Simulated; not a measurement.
## Quasiparticle gap of SiO2 (I2_12_12_1)

How far does one-shot GW move the LDA gap of SiO2 (I2_12_12_1)?

Calculated with an electronic-structure code; LDA, then G0W0 on it, plane waves, PAW.

This is a report of a sequence of runs, with most program output left out.

In doubt: masses and optical values from hybrid runs of this build are listed as unsure (in some of the runs), which bears on the screening that GW takes from such a start.

## Step 1: Starting point

Symmetry: I2_12_12_1, No. 24, orthorhombic system. The conventional cell has a = 4.115 Å, b = 4.420 Å, c = 15.572 Å, α = 90.00°, β = 90.00°, γ = 90.00°. Nearest to Si lie 4 O at 1.63 to 1.65 Å. Si has 4 O at 1.62 to 1.66 Å nearest. O has 2 Si at 1.62 to 1.65 Å nearest. Nearest to O lie 2 Si at 1.63 Å. Nearest to O lie 2 Si at 1.66 Å. Farther neighbours and most contacts between anions are not listed.

The start is a cell from the Crystallography Open Database.

The logs state that the PAW files were generated under PBE.

## Step 2: Relaxing the structure

The structure is relaxed first.

This step: DFT, LDA, plane waves, PAW; PAW set soft_1.

File input.yaml:

```yaml
crystal:
  lattice:
    - [-2.0577, 2.21005, 7.7862]
    - [2.0577, -2.21005, 7.7862]
    - [2.0577, 2.21005, -7.7862]
  atoms:
    - { symbol: Si, position: [0.56134, 0.81134, 0.75] }
    - { symbol: Si, position: [0.93866, 0.68866, 0.25] }
    - { symbol: Si, position: [0.81175, 0.06175, 0.75] }
    - { symbol: Si, position: [0.68825, 0.43825, 0.25] }
    - { symbol: O, position: [0.69644, 0.36527, 0.80753] }
    - { symbol: O, position: [0.05774, 0.88891, 0.69247] }
    - { symbol: O, position: [0.80356, 0.61109, 0.66883] }
    - { symbol: O, position: [0.44226, 0.13473, 0.83117] }
    - { symbol: O, position: [0.25, 0.5724, 0.3224] }
    - { symbol: O, position: [0.75, 0.9276, 0.1776] }
    - { symbol: O, position: [0.55307, 0.75, 0.30307] }
    - { symbol: O, position: [0.94693, 0.25, 0.19693] }
kpoints:
  mp_grid: { grid: [6, 6, 6] }
hamiltonian:
  xc: lda
  pseudopotentials: { kind: paw, paw: { folder: soft_1 }, xc_functional: pbe }
scf:
  occupations: { method: fermi_dirac, width: 0.02 }
relax:
  f_tol: 0.02
  max_steps: 60
```

Launch:

```
dft run input.yaml --threads 3 --pin off --max-ram 92160MiB --backend cuda --events-out ev --progress --plain --runs-dir out --devices 1 --max-vram 13GiB
```

The job ended after 15 s (1 × NVIDIA H100 80GB HBM3 (shared by 6 runs) with 3 threads of AMD EPYC 7R13 (Zen 3), shared host; peak memory 0.96 GiB).

The steps of the relaxation:

| step | energy less that of the first step (eV) | largest force component (eV/Å) |
| --- | --- | --- |
| 1 | 0.0000 | 0.6178 |
| 2 | -0.0331 | 0.4634 |
| 3 | -0.0630 | 0.1014 |
| 4 | -0.0639 | 0.0697 |
| 5 | -0.0640 | 0.0008 |

The run keeps the 4 symmetry operations that it works with, so distortions that break them were not tested.

The atoms that moved most (Å):

| atom | dx | dy | dz | length |
| --- | --- | --- | --- | --- |
| O12 | 0.000 | -0.044 | 0.000 | 0.044 |
| O11 | 0.000 | 0.044 | 0.000 | 0.044 |
| O10 | -0.028 | 0.000 | 0.000 | 0.028 |
| O9 | 0.028 | 0.000 | 0.000 | 0.028 |
| O8 | -0.006 | 0.011 | -0.021 | 0.024 |
| O5 | 0.006 | 0.011 | 0.021 | 0.024 |
| O7 | 0.006 | -0.011 | -0.021 | 0.024 |
| O6 | -0.006 | -0.011 | 0.021 | 0.024 |

Final coordinates:

```cif
data_structure
_symmetry_space_group_name_H-M 'P 1'
_symmetry_Int_Tables_number 1
_cell_length_a 8.3512
_cell_length_b 8.3512
_cell_length_c 8.3512
_cell_angle_alpha 151.472
_cell_angle_beta 149.309
_cell_angle_gamma 42.395
_cell_volume 141.63
loop_
_atom_site_label
_atom_site_type_symbol
_atom_site_fract_x
_atom_site_fract_y
_atom_site_fract_z
_atom_site_occupancy
Si1 Si 0.56079 0.81079 0.75000 1
Si2 Si 0.93921 0.68921 0.25000 1
Si3 Si 0.81276 0.06276 0.75000 1
Si4 Si 0.68724 0.43724 0.25000 1
O5 O 0.70023 0.36797 0.81133 1
O6 O 0.05663 0.88890 0.68867 1
O7 O 0.79977 0.61110 0.66773 1
O8 O 0.44337 0.13203 0.83227 1
O9 O 0.25000 0.57920 0.32920 1
O10 O 0.75000 0.92080 0.17080 1
O11 O 0.56295 0.75000 0.31295 1
O12 O 0.93705 0.25000 0.18705 1
```

## Step 3: The LDA band structure

Levels along a band path and on the mesh show where this functional puts the band edges.

File input.yaml:

```yaml
crystal:
  lattice:
    - [-2.0577, 2.21005, 7.7862]
    - [2.0577, -2.21005, 7.7862]
    - [2.0577, 2.21005, -7.7862]
  atoms:
    - { symbol: Si, position: [0.5607868973, 0.8107868973, 0.75] }
    - { symbol: Si, position: [0.9392131027, 0.6892131027, 0.25] }
    - { symbol: Si, position: [0.8127622467, 0.0627622467, 0.75] }
    - { symbol: Si, position: [0.6872377533, 0.4372377533, 0.25] }
    - { symbol: O, position: [0.7002343136, 0.367965519, 0.8113341253] }
    - { symbol: O, position: [0.0566313938, 0.8889001883, 0.6886658747] }
    - { symbol: O, position: [0.7997656864, 0.6110998117, 0.6677312054] }
    - { symbol: O, position: [0.4433686062, 0.132034481, 0.8322687946] }
    - { symbol: O, position: [0.25, 0.5792044113, 0.3292044113] }
    - { symbol: O, position: [0.75, 0.9207955887, 0.1707955887] }
    - { symbol: O, position: [0.5629544324, 0.75, 0.3129544324] }
    - { symbol: O, position: [0.9370455676, 0.25, 0.1870455676] }
kpoints:
  mp_grid: { grid: [8, 8, 8] }
  band_path:
    path:
      - [[0.0, 0.0, 0.0], [0.5, 0.5, -0.5], [0.26746035, 0.73253965, -0.26746035]]
      - [[-0.26746035, 0.26746035, 0.26746035], [0.0, 0.0, 0.0], [0.27014156, -0.27014156, 0.27014156]]
      - [[0.72985844, 0.27014156, -0.27014156], [0.5, 0.5, -0.5]]
      - [[0.0, 0.0, 0.0], [0.0, 0.5, 0.0], [0.25, 0.25, 0.25], [0.5, 0.0, 0.0], [0.0, 0.0, 0.0], [0.0, 0.0, 0.5], [0.25, 0.25, 0.25]]
    npoints: 10
hamiltonian:
  xc: lda
  pseudopotentials: { kind: paw, paw: { folder: soft_1 }, xc_functional: pbe }
scf:
  occupations: { method: fermi_dirac, width: 0.02 }
  n_extra_bands: 8
output:
  eigenvalues: true
  forces: true
  stress: true
  write_density: true
  write_potential: true
  elf: true
  volumetric_format: npy
```

The job ended after 15 s (1 × NVIDIA H100 80GB HBM3 (shared by 6 runs) with 3 threads; peak memory 1.1 GiB).

This step gave:

| Quantity | Value |
| --- | --- |
| pressure | -0.3977 GPa |
| filled bands | 32 |
| gap | 5.387 eV |
| valence top at | k = (0.000, 0.000, 0.450) |
| conduction bottom at | Γ |
| least direct gap | 5.447 eV |

Over mesh and path the gap is 5.387 eV, from k = (0.000, 0.000, 0.450) to k = Γ. The least direct gap found is 5.447 eV, at k = Γ. On the 8×8×8 mesh alone the same run gives 5.390 eV, so that mesh misses an edge of LDA: 5.390 − 5.387 = +0.003 eV.

Electronic bands along the path, in eV, zero at the top of the highest nominally filled band:

| point | band 29 | band 30 | band 31 | band 32 | band 33 | band 34 | band 35 | band 36 |
| --- | --- | --- | --- | --- | --- | --- | --- | --- |
| Γ | -0.38 | -0.21 | -0.17 | -0.06 | 5.39 | 7.53 | 7.61 | 8.38 |
| halfway | -0.36 | -0.26 | -0.10 | -0.08 | 5.70 | 7.46 | 7.47 | 7.95 |
| X | -0.36 | -0.21 | -0.19 | -0.04 | 6.21 | 6.94 | 7.36 | 7.82 |
| halfway | -0.43 | -0.25 | -0.21 | -0.12 | 6.87 | 7.31 | 7.83 | 8.05 |
| F2 | -0.41 | -0.36 | -0.09 | -0.06 | 7.98 | 8.17 | 8.31 | 8.99 |
| jump to Σ0 | -0.41 | -0.36 | -0.09 | -0.06 | 7.98 | 8.17 | 8.31 | 8.99 |
| halfway | -0.54 | -0.35 | -0.11 | -0.11 | 6.52 | 7.95 | 8.45 | 8.53 |
| Γ | -0.38 | -0.21 | -0.17 | -0.06 | 5.39 | 7.53 | 7.61 | 8.38 |
| halfway | -0.44 | -0.30 | -0.15 | -0.09 | 6.22 | 7.77 | 8.09 | 8.57 |
| Y0 | -0.68 | -0.41 | -0.20 | -0.06 | 7.20 | 7.70 | 8.49 | 8.56 |
| jump to U0 | -0.68 | -0.41 | -0.20 | -0.06 | 7.20 | 7.70 | 8.49 | 8.56 |
| halfway | -0.44 | -0.29 | -0.21 | -0.03 | 6.60 | 7.47 | 7.50 | 8.10 |
| X | -0.36 | -0.21 | -0.19 | -0.04 | 6.21 | 6.94 | 7.36 | 7.82 |
| jump to Γ | -0.38 | -0.21 | -0.17 | -0.06 | 5.39 | 7.53 | 7.61 | 8.38 |
| halfway | -0.52 | -0.33 | -0.14 | -0.10 | 6.45 | 7.85 | 8.28 | 8.39 |
| R | -0.40 | -0.32 | -0.16 | -0.02 | 8.03 | 8.10 | 8.50 | 8.84 |
| halfway | -0.34 | -0.28 | -0.11 | -0.02 | 8.14 | 8.35 | 8.81 | 8.88 |
| W | -0.24 | -0.24 | -0.03 | -0.03 | 8.30 | 8.30 | 9.28 | 9.28 |
| halfway | -0.42 | -0.36 | -0.12 | -0.06 | 7.82 | 7.89 | 8.95 | 9.06 |
| S | -0.63 | -0.43 | -0.19 | -0.07 | 7.19 | 7.70 | 8.58 | 8.69 |
| halfway | -0.42 | -0.33 | -0.13 | -0.10 | 6.17 | 7.71 | 8.02 | 8.42 |
| Γ | -0.38 | -0.21 | -0.17 | -0.06 | 5.39 | 7.53 | 7.61 | 8.38 |
| halfway | -0.49 | -0.32 | -0.13 | -0.08 | 6.98 | 7.98 | 8.55 | 8.81 |
| T | -0.32 | -0.21 | -0.05 | -0.01 | 8.28 | 8.32 | 9.24 | 9.36 |
| halfway | -0.28 | -0.22 | -0.05 | -0.02 | 8.28 | 8.32 | 9.25 | 9.33 |
| W | -0.24 | -0.24 | -0.03 | -0.03 | 8.30 | 8.30 | 9.28 | 9.28 |

Valence density in the bc plane of the conventional cell at fractional x = 0.240, with atoms of O within 0.2 Å of it. It is the smooth field of the valence electrons, not physical close to the nuclei.

Ten even steps from '0' (0.0 e/Å³) to '9' (6.3 e/Å³), each cell a mean:
```
00000025631000
00000000000000
41000000000278
41000000000267
00000000000000
00000145210000
00000133200000
11100000000000
89510000000002
45310000000001
00000110000000
00002795100000
00002564100000
00000000000000
68410000000002
57410000000002
00000000000000
00000256310000
00000134210000
00000000000011
51000000000379
30000000000245
00000000100000
00000038941000
```
Columns run along b (4.4 Å), rows up along c (15.6 Å), edges of the conventional cell, whose origin can differ from the input's. Atoms in or near the plane, at fractional coordinates: O at (0.07, 0.63), O at (0.93, 0.13), O at (0.93, 0.87), O at (0.07, 0.37), O at (0.56, 0.00), O at (0.44, 0.50).

ELF in the bc plane of the conventional cell at fractional x = 0.240, with atoms of O within 0.2 Å of it. It is the smooth field of the valence electrons, not physical close to the nuclei.

Ten even steps from '_' (0.01) to '@' (0.84), each cell a mean:
```
________==%%@@%%%%%%##==::..
**==::____::==++++==--++**##
@@@@**..________..--##%%####
@@@@**..________..--##@@%%##
++--____::++##**++--::==****
______::##@@@@@@@@%%==..____
......::++%%@@@@@@%%==______
##%%##++::::==++==::____--**
%%**%%%%++::__________==%%@@
@@%%%%##==::....______--##@@
++++==--++**####++::____::==
__..--**%%####@@@@##::______
__..::++%%%%%%@@@@**::______
****++----==++++==..____--++
%%##%%%%++::__________==%%@@
%%##%%%%++::....______--##@@
++****==--==**####==..__..==
__....--**@@%%%%@@@@++..____
______::**@@@@@@@@##==......
**==..__..==++++==--==**####
@@@@**..________..--##@@####
@@%%++..______....::++%%%%%%
==--..__..==**####++----==++
________++@@@@%%**%%%%++::__
```
Columns run along b (4.4 Å), rows up along c (15.6 Å), edges of the conventional cell, whose origin can differ from the input's. Atoms in or near the plane, at fractional coordinates: O at (0.07, 0.63), O at (0.93, 0.13), O at (0.93, 0.87), O at (0.07, 0.37), O at (0.56, 0.00), O at (0.44, 0.50).

## Step 4: G0W0 on the 6×6×6 mesh

G0W0 replaces the xc potential by a self-energy built once from the orbitals of the start. Levels are corrected in the window of bands that the input names, at points of the mesh.

This step: G0W0 on LDA, plane waves, PAW; PAW set soft_1.

input.yaml, the sections that differ from step 3:

```yaml
kpoints:
  mp_grid: { grid: [6, 6, 6] }
scf:
  occupations: { method: fixed }
gw:
  n_empty_bands: 776
  ecut_chi: 180.0
  qp_bands: [v4, c4]
  qp_kpoints: band_edges
  screening: { model: contour_deformation }
# crystal, hamiltonian: as in step 3
# output: removed
```

It took 16 min on 1 × NVIDIA H100 80GB HBM3 (shared by 6 runs) with 3 threads; peak memory 8.4 GiB; 30 min of CPU time.

Numbers from this step:

- bands summed: 808
- RPA ε∞ on this mesh (eigenvalues): 2.324, 2.584, 2.645
- plane waves in the screening matrix: 773
- q-points in the mesh: 216
- G0W0 gap over the corrected points: 8.549 eV
- k of the valence top: 0, 0, -0.5
- k of the conduction bottom: 0, 0, 0
- starting gap on the mesh: 5.401 eV
- Z at the valence top: 0.7962
- Z at the conduction bottom: 0.8548
- least direct G0W0 gap over the corrected points: 8.609 eV

Over all 46 irreducible mesh points the G0W0 gap is 8.549 eV, from k = (0.000, 0.000, -0.500) to k = Γ. The LDA gap of this run on the mesh is 5.401 eV. The two states that bound the G0W0 gap lie that far apart at the start, so the correction of the gap is 8.549 − 5.401 = +3.148 eV. The start of this run differs from the step before in mesh (8×8×8 and 6×6×6).

Labels follow the order of the start: v1 is the top filled band, c1 the lowest empty one; levels that stay degenerate share a row, the window can cut a multiplet, doubted levels are not marked in this list, bands outside the window were not corrected, and the list may be a part of the corrected levels. The levels before and after the correction (eV, zero at the valence-band top of each column):

|  | conduction bottom | valence top |
| --- | --- | --- |
| Kohn-Sham | 5.40 | 0.00 |
| G0W0 | 8.55 | 0.00 |

|  | level | occupation | energy (eV) |
| --- | --- | --- | --- |
| Kohn-Sham | Γ v3 | 2 | -0.192 |
| Kohn-Sham | Γ v2 | 2 | -0.155 |
| Kohn-Sham | Γ v1 | 2 | -0.047 |
| Kohn-Sham | Γ c1 | 0 | 5.401 |
| Kohn-Sham | Γ c2 | 0 | 7.539 |
| Kohn-Sham | Γ c3 | 0 | 7.627 |
| Kohn-Sham | (0 0 -0.5) v3 | 2 | -0.199 |
| Kohn-Sham | (0 0 -0.5) v2 | 2 | -0.038 |
| Kohn-Sham | (0 0 -0.5) v1 | 2 | 0.000 |
| Kohn-Sham | (0 0 -0.5) c1 | 0 | 8.291 |
| Kohn-Sham | (0 0 -0.5) c2 | 0 | 8.335 |
| Kohn-Sham | (0 0 -0.5) c3 | 0 | 9.258 |
| G0W0 | Γ v3 | 2 | -0.245 |
| G0W0 | Γ v2 | 2 | -0.175 |
| G0W0 | Γ v1 | 2 | -0.060 |
| G0W0 | Γ c1 | 0 | 8.549 |
| G0W0 | Γ c2 | 0 | 10.776 |
| G0W0 | Γ c3 | 0 | 11.087 |
| G0W0 | (0 0 -0.5) v3 | 2 | -0.223 |
| G0W0 | (0 0 -0.5) v2 | 2 | -0.042 |
| G0W0 | (0 0 -0.5) v1 | 2 | 0.000 |
| G0W0 | (0 0 -0.5) c1 | 0 | 11.834 |
| G0W0 | (0 0 -0.5) c2 | 0 | 11.858 |
| G0W0 | (0 0 -0.5) c3 | 0 | 12.905 |

The parts of the quasiparticle energy for the two states that bound the G0W0 gap, in eV on the run's own scale (QP = start + Σx + Σc − Vxc, with Σc at the quasiparticle energy):

| edge | k | band | start | Σx | Σc | Vxc | Z | QP |
| --- | --- | --- | --- | --- | --- | --- | --- | --- |
| valence top | (0.000, 0.000, -0.500) | 32 | 2.735 | −26.755 | 4.175 | −20.942 | 0.796 | 1.096 |
| conduction bottom | Γ | 33 | 8.136 | −8.964 | −3.711 | −14.185 | 0.855 | 9.645 |

## Step 5: Side by side

Each gap is the least one over the points named; times are wall times on shared hosts, not benchmarks. A G0W0 time includes the run's own self-consistent start. Rows marked * are further runs, not shown as steps, whose inputs differ from the G0W0 step on the same start in the columns given; solver thresholds can differ too.

| level | mesh | files, cutoff | bands summed, screening | points | gap (eV) | valence top | conduction bottom | least direct gap (eV) | time |
| --- | --- | --- | --- | --- | --- | --- | --- | --- | --- |
| LDA | 8×8×8 | soft_1 PAW, 420 eV | - | mesh and path | 5.387 | (0.000, 0.000, 0.450) | Γ | 5.447 | 15 s |
| G0W0@LDA* | 6×6×6 | soft_1 PAW, 420 eV | 159, 54 eV | all 46 irreducible mesh points | 8.265 | (0.000, 0.000, -0.500) | Γ | 8.332 | 2.5 min |
| G0W0@LDA* | 6×6×6 | soft_1 PAW, 420 eV | 392, 108 eV | all 46 irreducible mesh points | 8.371 | (0.000, 0.000, -0.500) | Γ | 8.433 | 5.6 min |
| G0W0@LDA | 6×6×6 | soft_1 PAW, 420 eV | 808, 180 eV | all 46 irreducible mesh points | 8.549 | (0.000, 0.000, -0.500) | Γ | 8.609 | 16 min |
| G0W0@LDA* | 4×4×4 | soft_1 PAW, 420 eV | 392, 108 eV | all 18 irreducible mesh points | 8.375 | (0.000, 0.000, -0.500) | Γ | 8.437 | 46 s |

## Step 6: Results

```
LDA gap over mesh and path                       : 5.387 eV, from k = (0.000, 0.000, 0.450) to k = Γ
G0W0@LDA gap over all 46 irreducible mesh points : 8.549 eV, from k = (0.000, 0.000, -0.500) to k = Γ
GW settings                                      : 6×6×6 mesh, 776 empty bands, screening to 180 eV, PAW set soft_1 files
known limits                                     : finite bands, screening cutoff and k mesh; no spin-orbit coupling in G0W0
```

Over all 46 irreducible mesh points the G0W0 gap is 8.549 eV, from k = (0.000, 0.000, -0.500) to k = Γ. The LDA gap of this run on the mesh is 5.401 eV. The two states that bound the G0W0 gap lie that far apart at the start, so the correction of the gap is 8.549 − 5.401 = +3.148 eV. The valence state moves by 1.096 − 2.735 = −1.639 eV and the conduction state by 9.645 − 8.136 = +1.509 eV, on the run's own scale; with 159 bands the edge states move by −1.168 and +1.696 eV, so the split between the edges depends on the bands and cutoff. Over mesh and path, LDA puts the valence top at k = (0.000, 0.000, 0.450), where no G0W0 correction was computed. The G0W0 gap over the whole zone is therefore not known from this run; at its settings it can only be equal to or under the 8.549 eV found, and no correction is carried over from another point. For the start itself the gap is 5.387 eV over mesh and path and 5.401 eV on the mesh of the G0W0 run, in runs that differ in mesh (8×8×8 and 6×6×6). From 159 bands and 54 eV to 808 bands and 180 eV the gap moves by 8.549 − 8.265 = +0.284 eV (rung by rung 8.265, 8.371, 8.549 eV); bands and screening cutoff rise together, so their parts are not told apart. A line in one over the bands through the two highest rungs gives 8.549 + (8.549 − 8.371) × 392 / (808 − 392) = 8.717 eV, and through the pair below 8.371 + (8.371 − 8.265) × 159 / (392 − 159) = 8.443 eV. The two differ by 0.274 eV, not under the 0.030 eV asked, so the law does not hold well over these rungs and the limit is not known. With the 4×4×4 mesh in place of the 6×6×6 mesh and all else as in the G0W0@LDA row with 392 bands, the gap differs by 8.375 − 8.371 = +0.004 eV, and that of the start by 5.401 − 5.401 = +0.000 eV. G0W0 on other starts in this series, not shown as steps and not all at these settings: 9.235 eV on HSE06 (6×6×6, soft_1 PAW, 392 bands, 108 eV). The G0W0 runs are scalar-relativistic. G0W0 is shown with one set of atomic data (soft_1 PAW), so the error from the files is not known here.

[Paths, hosts, dates, memory and timing lines, banners, echoed tables and standing remarks are left out of the program output.]

[Logs are printed without paths, hosts, clocks, repeated set-up lines and the standing remarks that a program may print on its own settings, such as how far it seeks lower states.]

[Runs of the session that timed out or met a known fault of the program may be left out.]

[Cells called generated may have been cut or substituted from an entry of the Crystallography Open Database or the Materials Project.]

[Hosts, paths, dates, database ids (printed as entryN), source tags and the programs' standing remarks are cut or masked in the printed files.]

[Where an RPA ε∞ is given, it is that of the G0W0 mesh and is not shown converged in it. Names of k-points follow the symmetry that the program found, which can be lower than the space group named. Band edges on a path are those of the sampled points; other points can move an edge, and change direct to indirect where valleys lie close.]

[Hybrid gaps are those of their k-mesh and are not shown converged in it.]
